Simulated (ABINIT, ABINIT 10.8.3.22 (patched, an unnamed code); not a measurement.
**NaHO (R3m): G0W0 with ABINIT, start to end**

Wanted: ground state, empty states, screening and self-energy for NaHO (R3m).

Method: LDA and many-body steps on it, plane waves, in ABINIT 10.8.3.22 (patched build).

### 1. The starting structure

The structure is trigonal, space group R3m (No. 160). Conventional cell: a = 3.811 Å, b = 3.811 Å, c = 7.622 Å, α = 90.00°, β = 90.00°, γ = 120.00°. Na has 3 H at 2.26 Å and 6 O at 2.44 to 2.65 Å nearest. H has 1 O at 0.97 Å and 3 Na at 2.26 Å nearest. O has 1 H at 0.97 Å and 6 Na at 2.44 to 2.65 Å nearest. Farther neighbours and most contacts between anions are not listed.

The cell and positions are those that the Materials Project relaxed with its own functionals (PBE, PBE+U or r2SCAN), kept fixed.

### 2. Ground state

This step: ABINIT 10.8.3.22 (patched build); DFT, LDA, plane waves, norm-conserving pseudopotentials.

The ground-state density comes first.

Input file run.abi:

```
acell 3*1.0 Angstrom
rprim 
  1.905653384186 1.100229494321 2.540512334809
  -1.905653384186 1.100229494321 2.540512334809
  -0.000000000000 -2.200458988704 2.540512334782
ntypat 3
znucl 11 1 8
natom 3
typat 1 2 3
xred 
  0.014030000000 0.014030000000 0.014030000000
  0.613306000000 0.613306000000 0.613306000000
  0.485869000000 0.485869000000 0.485869000000
pp_dirpath "pseudos"
pseudos "Na.upf, H.upf, O.upf"
ecut 38
ngkpt 6 6 6
nshiftk 1
shiftk 0 0 0
kptopt 1
chksymbreak 0
nband 13
occopt 1
tolvrs 1e-10
nstep 60
prtwf 0
optforces 0
optstress 0
indata_prefix "in"
outdata_prefix "out"
tmpdata_prefix "tmp"
```

Launch:

```sh
$ abinit run.abi > log
```

Numbers of over 12 decimals in the logs are rounded to 6 here.

What it wrote:

```text
.Version 10.8.3.22 of ABINIT. v10.8.2 released Aug 2026.

 Symmetries : space group R3 m (#160); Bravais hR (rhombohedral)
================================================================================
 Values of the parameters that define the memory need of the present run
     intxc =       0    ionmov =       0      iscf =       7    lmnmax =       5
     lnmax =       5     mgfft =      36  mpssoang =       3    mqgrid =    3001
     natom =       3  nloc_mem =       1    nspden =       1   nspinor =       1
    nsppol =       1      nsym =       6    n1xccc =    2501    ntypat =       3
    occopt =       1   xclevel =       1
-    mband =          13        mffmem =           1         mkmem =          32
       mpw =        2432          nfft =       46656          nkpt =          32
================================================================================
  Rough estimation (10% accuracy) of disk space for files :
================================================================================

--------------------------------------------------------------------------------
------------- Echo of variables that govern the present computation ------------
--------------------------------------------------------------------------------
 -outvars: echo values of preprocessed input variables --------
            acell      1.8897261259E+00  1.8897261259E+00  1.8897261259E+00 Bohr

      chksymbreak           0
             ecut      3.80000000E+01 Hartree
-          fftalg         112

              ixc       -1012
              kpt      0.00000000E+00  0.00000000E+00  0.00000000E+00
                       1.66666667E-01  0.00000000E+00  0.00000000E+00
                       3.33333333E-01  0.00000000E+00  0.00000000E+00
                       5.00000000E-01  0.00000000E+00  0.00000000E+00
                       1.66666667E-01  1.66666667E-01  0.00000000E+00
                       3.33333333E-01  1.66666667E-01  0.00000000E+00
                       5.00000000E-01  1.66666667E-01  0.00000000E+00
                      -3.33333333E-01  1.66666667E-01  0.00000000E+00
                      -1.66666667E-01  1.66666667E-01  0.00000000E+00
   [... 21 further rows ...]
                      -3.33333333E-01  5.00000000E-01  3.33333333E-01
                       5.00000000E-01  5.00000000E-01  5.00000000E-01
         kptrlatt        6    0    0      0    6    0      0    0    6
          kptrlen      3.81080512E+01
P           mkmem          32
            natom           3
            nband          13
            ngfft          36      36      36
             nkpt          32
            nstep          60
             nsym           6
           ntypat           3
              occ      2.000000  2.000000  2.000000  2.000000  2.000000  2.000000
                       2.000000  2.000000  0.000000  0.000000  0.000000  0.000000
                       0.000000
        optforces           0
        optstress           0
            prtwf           0
            rprim      1.9056533842E+00  1.1002294943E+00  2.5405123348E+00
[...]
spgroup         160

           tolvrs      1.00000000E-10

             xred      1.4030000000E-02  1.4030000000E-02  1.4030000000E-02
[...]
znucl       11.00000    1.00000    8.00000

================================================================================

 chkinp: Checking input parameters for consistency.

================================================================================
== DATASET  1 ==================================================================
-   mpi_nproc: 1, omp_nthreads: -1 (-1 if OMP is not activated)

--- !DatasetInfo
iteration_state: {dtset: 1, }
dimensions: {natom: 3, nkpt: 32, mband: 13, nsppol: 1, nspinor: 1, nspden: 1, mpw: 2432, }
cutoff_energies: {ecut:  38.0, pawecutdg:  -1.0, }
electrons: {nelect:   1.60000000E+01, charge:   0.00000000E+00, occopt:   1.00000000E+00, tsmear:   1.00000000E-02, }

 Real(R)+Recip(G) space primitive vectors, cartesian coordinates (Bohr,Bohr^-1):
 R(1)=  3.6011630  2.0791324  4.8008725  G(1)=  0.1388440  0.0801616  0.0694318
 R(2)= -3.6011630  2.0791324  4.8008725  G(2)= -0.1388440  0.0801616  0.0694318
 R(3)=  0.0000000 -4.1582648  4.8008725  G(3)=  0.0000000 -0.1603233  0.0694318
 Unit cell volume ucvol=  2.1567329E+02 bohr^3
 Angles (23,13,12)=  6.90815328E+01  6.90815328E+01  6.90815328E+01 degrees

 getcut: wavevector=  0.0000  0.0000  0.0000  ngfft=  36  36  36
         ecut(hartree)=     38.000   => boxcut(ratio)=   2.04363

--- Pseudopotential description ------------------------------------------------
- Na Generated using ONCVPSP code by D. R. Hamann
- 11.00000   9.00000  180309                  znucl, zion, pspdat
12 -1012 1 -1 1968                            pspcod,pspxc,lmax,lloc,mmax
     nproj     2     2     0
  pspatm : epsatm=    9.37365322
         --- l  ekb(1:nproj) -->
[...]
pspatm: atomic psp has been read  and splines computed

- H Generated using ONCVPSP code by D. R. Hamann
-  1.00000   1.00000  180309                  znucl, zion, pspdat
12 -1012 1 -1 1180                            pspcod,pspxc,lmax,lloc,mmax
     nproj     2     1     0
  pspatm : epsatm=    0.35439867
         --- l  ekb(1:nproj) -->
[...]
1   -0.275071
 pspatm: atomic psp has been read  and splines computed

- O Generated using ONCVPSP code by D. R. Hamann
-  8.00000   6.00000  201201                  znucl, zion, pspdat
12 -1012 2 -1 926                             pspcod,pspxc,lmax,lloc,mmax
     nproj     2     2     1
  pspatm : epsatm=    6.27558587
         --- l  ekb(1:nproj) -->
[...]
2   -1.033686
 pspatm: atomic psp has been read  and splines computed

   2.56058204E+02                                ecore*ucvol(ha*bohr**3)
--------------------------------------------------------------------------------

_setup2: Arith. and geom. avg. npw (full set) are    2412.560    2412.546

================================================================================

--- !BeginCycle
iteration_state: {dtset: 1, }
solver: {iscf: 7, nstep: 60, nline: 4, wfoptalg: 0, }
tolerances: {tolvrs: 1.00E-10, }

     iter   Etot(hartree)      deltaE(h)  residm     vres2
 ETOT  1  -62.606052113920    -6.261E+01 6.686E-02 5.255E+02
 ETOT  2  -62.563025706743     4.303E-02 4.355E-03 5.803E+02
 ETOT  3  -62.752312079257    -1.893E-01 5.190E-03 2.018E+01
 ETOT  4  -62.757293969079    -4.982E-03 7.267E-04 3.498E-01
 ETOT  5  -62.757392883354    -9.891E-05 1.499E-04 7.929E-03
 ETOT  6  -62.757394711601    -1.828E-06 1.323E-04 4.952E-04
 ETOT  7  -62.757394825573    -1.140E-07 2.041E-05 1.016E-05
 ETOT  8  -62.757394828566    -2.993E-09 5.722E-05 1.195E-06
 ETOT  9  -62.757394828776    -2.101E-10 1.377E-05 1.459E-07
 ETOT 10  -62.757394828815    -3.913E-11 3.740E-05 4.435E-10
 ETOT 11  -62.757394828814     5.329E-13 8.897E-06 1.832E-11

 At SCF step   11       vres2   =  1.83E-11 < tolvrs=  1.00E-10 =>converged.

--- !ResultsGS
iteration_state: {dtset: 1, }
comment   : Summary of ground state results
lattice_vectors:
- [  3.6011630,   2.0791324,   4.8008725, ]
- [ -3.6011630,   2.0791324,   4.8008725, ]
- [ -0.0000000,  -4.1582648,   4.8008725, ]
lattice_lengths: [   6.35134,    6.35134,    6.35134, ]
lattice_angles: [ 69.082,  69.082,  69.082, ] # degrees, (23, 13, 12)
lattice_volume:   2.1567329E+02
convergence: {deltae:  5.329E-13, res2:  1.832E-11, residm:  8.897E-06, diffor:  0.000E+00, }
etotal    :  -6.27573948E+01
entropy   :   0.00000000E+00
fermie    :  -2.58065891E-02
cartesian_stress_tensor: null
pressure_GPa: null
xred      :
- [  1.4030E-02,   1.4030E-02,   1.4030E-02, Na]
- [  6.1331E-01,   6.1331E-01,   6.1331E-01,  H]
- [  4.8587E-01,   4.8587E-01,   4.8587E-01,  O]
cartesian_forces: null
force_length_stats: {min: null, max: null, mean: null, }

 Integrated electronic density in atomic spheres:
 ------------------------------------------------
 Atom  Sphere_radius  Integrated_density
[...]
2        2.00000          3.45849196
    3        2.00000          6.26160972
================================================================================

 ----iterations are completed or convergence reached----

 Mean square residual over all n,k,spin=   22.603E-09; max=  88.970E-07
 reduced coordinates (array xred) for    3 atoms
       0.014030000000      0.014030000000      0.014030000000
       0.613306000000      0.613306000000      0.613306000000
       0.485869000000      0.485869000000      0.485869000000
 rms dE/dt=  0.0000E+00; max dE/dt=  0.0000E+00; dE/dt below (all hartree)
    1       0.000000000000      0.000000000000      0.000000000000
    2       0.000000000000      0.000000000000      0.000000000000
    3       0.000000000000      0.000000000000      0.000000000000

 cartesian coordinates (angstrom) at end:
    1     -0.000000    -8.7e-13     0.106930
    2     -0.000000    -3.803e-11     4.674334
    3      0.000000    -3.012e-11     3.703069
 length scales=  1.889726125908  1.889726125908  1.889726125908 bohr
              =  1.000000000000  1.000000000000  1.000000000000 angstroms
 prteigrs : about to open file out_EIG
 Fermi (or HOMO) energy (hartree) =  -0.02581   Average Vxc (hartree)=  -0.34463
 Eigenvalues (hartree) for nkpt=  32  k points:
 kpt#   1, nband= 13, wtk=  0.00463, kpt=  0.0000  0.0000  0.0000 (reduced coord)
  -1.81051   -0.79962   -0.79962   -0.79887   -0.64460   -0.14598   -0.02581   -0.02581
   0.08719    0.44655    0.44655    0.45892    0.59542
 prteigrs : prtvol=0 or 1, do not print more k-points.

--- !EnergyTerms
iteration_state     : {dtset: 1, }
comment             : Components of total free energy in Hartree
kinetic             :  3.93727083942869E+01
hartree             :  2.14289203036214E+01
xc                  : -1.11610480363770E+01
Ewald energy        : -3.50023687077107E+01
psp_core            :  1.18725044553428E+00
local_psp           : -6.09528000717952E+01
non_local_psp       : -1.76300571563742E+01
total_energy        : -6.27573948288145E+01
total_energy_eV     : -1.70771571047840E+03
band_energy         : -1.02548928020765E+01

== END DATASET(S) ==============================================================
================================================================================

 -outvars: echo values of variables after computation  --------
           etotal     -6.2757394829E+01
            nband          13
             nkpt          32
          spgroup         160
 [... the other variables as echoed above ...]

 Calculation completed.
```

Wall time 50 s (1 MPI rank of Arm Neoverse N1, shared host); peak memory 0.07 GiB.

Numbers from this step:

```
total energy               : -1707.7157 eV
gap                        : 3.075 eV
k of the valence top       : 0, 0, 0
k of the conduction bottom : 0, 0, 0
least direct gap           : 3.075 eV
```

The gap is direct, at Γ.

[end of part 1 of 3]

[Paths, hosts, dates, memory and timing lines, banners, echoed tables and standing remarks are left out of the program output.]

[Logs are printed without paths, hosts, clocks, repeated set-up lines and the standing remarks that a program may print on its own settings, such as how far it seeks lower states.]

[Runs of the session that timed out or met a known fault of the program may be left out.]

[Hosts, paths, dates, database ids (printed as entryN), source tags and the programs' standing remarks are cut or masked in the printed files.]

[G0W0 gaps are taken among the corrected bands and points alone; a level outside them can change the order at an edge.]

[Where the unnamed code stands beside ABINIT at settings called matched, ABINIT's density can come from a denser mesh and the files from another edition; pairs whose starting gaps differed by over 0.03 eV were left out, so agreement reads better than it is.]
